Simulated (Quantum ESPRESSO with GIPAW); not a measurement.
# KY3F10: which site gives which 19F line?

The values are calculated: DFT, PBEsol, plane-wave PAW (pslibrary 1.0.0 recipes), scalar-relativistic, GIPAW shieldings (Quantum ESPRESSO with GIPAW, a patched development version). To turn shieldings into shifts, lines fitted to measured solids are used. 19F: δ = (90.6 − σ) / 1.258, zero at CFCl3, fitted to 14 measured values, from BaF2, BaLiF3, CdF2, InF3, K3YF6, KF, LiF, MgF2 and NaF and others, with a scatter of 7.1 ppm r.m.s. (CaF2 and ScF3 fall off this line, as semilocal functionals put their cations' empty d or f shells too low, and are left out), on σ without the shape term. Kinds of site that fitted badly were split off after the misses were seen, so the scatter is that of the points kept. Spans are on the shift scale.

```
Y K F
1.0
     4.46946    2.58045    3.33994
    -4.46946    2.58045    3.33994
     0.00000   -5.16089    3.33994
Y K F
3 1 10
Cartesian
  -2.3409 -1.3515 3.4307
  2.3409 -1.3515 3.4307
  0.0000 2.7030 3.4307
  0.0000 0.0000 0.6398
  1.2756 -0.7365 6.8276
  0.0000 1.4729 6.8276
  2.8541 0.1812 4.9598
  1.5840 2.3811 4.9598
  -1.2756 -0.7365 6.8276
  1.2701 -2.5623 4.9598
  -1.5840 2.3811 4.9598
  0.0000 0.0000 3.2338
  -1.2701 -2.5623 4.9598
  -2.8541 0.1812 4.9598
```

The cell is a computed entry of the Materials Project; it need not be the form that is stable at ambient conditions. The coordinates shown are those after relaxation (atoms relaxed).

The F sites:

| site | atom no. | atoms in cell | site symmetry | surroundings | bonds (Å) |
| --- | --- | --- | --- | --- | --- |
| F(1) | 5 | 3 | m | bound to Y2 | 2.143 |
| F(2) | 7 | 6 | 1 | bound to Y2K | 2.21 to 3.05 |
| F(3) | 12 | 1 | 3m | bound to KY3 | 2.59 to 2.71 |

The lines to be assigned:

| line | δ_iso (ppm) | relative area | span (ppm) | skew |
| --- | --- | --- | --- | --- |
| A | 5.3 | 3 | 270.2 | 0.66 |
| B | -40.2 | 6 | 219.9 | 0.82 |
| C | -148.2 | 1 | 14.5 | -1.00 |

Simulated spectrum: 19F MAS at 60 kHz, 16.4 T (657.3 MHz), lines broadened by 2 ppm; rigid lattice, with dipolar and J couplings left out. Lines over 1.5 % of the strongest (ppm: area): 142.4: 0.02, 96.6: 0.14, 51.1: 0.22, 5.3: 0.43, -40.2: 1.00, -86.0: 0.09, -131.5: 0.14, -148.2: 0.24, -177.3: 0.04, -222.8: 0.05.

Assign each line to a crystallographic site.

The calculated assignment is A is F(1) (bound to Y2); B is F(2) (bound to Y2K); C is F(3) (bound to KY3). The areas settle A, B and C, whose multiplicities are unique. F(3) lies on an axis of order three or more, which demands an axial or isotropic tensor.

Measured cost of this study's runs, whether or not they are used above (PBEsol, KY3F10, 14 atoms, k-mesh 3×3×3, cutoff 55 Ry), all on 4 MPI ranks of Arm Neoverse V1, shared host:

| program | run | wall time |
| --- | --- | --- |
| Quantum ESPRESSO's pw.x | SCF | 70 s |
| Quantum ESPRESSO's gipaw.x | NMR shieldings | 9.2 min |

Each time is that of one step. Some steps read the files of earlier runs, which need not all be listed here.

[Banner, clock, file and message-heading lines were taken out of the pw.x and gipaw.x logs.]

[Logs are printed without paths, hosts, clocks, repeated set-up lines and the standing remarks that a program may print on its own settings, such as how far it seeks lower states.]

[Hosts, paths, dates, database ids (printed as entryN), source tags and the programs' standing remarks are cut or masked in the printed files.]

[This study's Quantum ESPRESSO runs used a patched development version (8.0dev).]
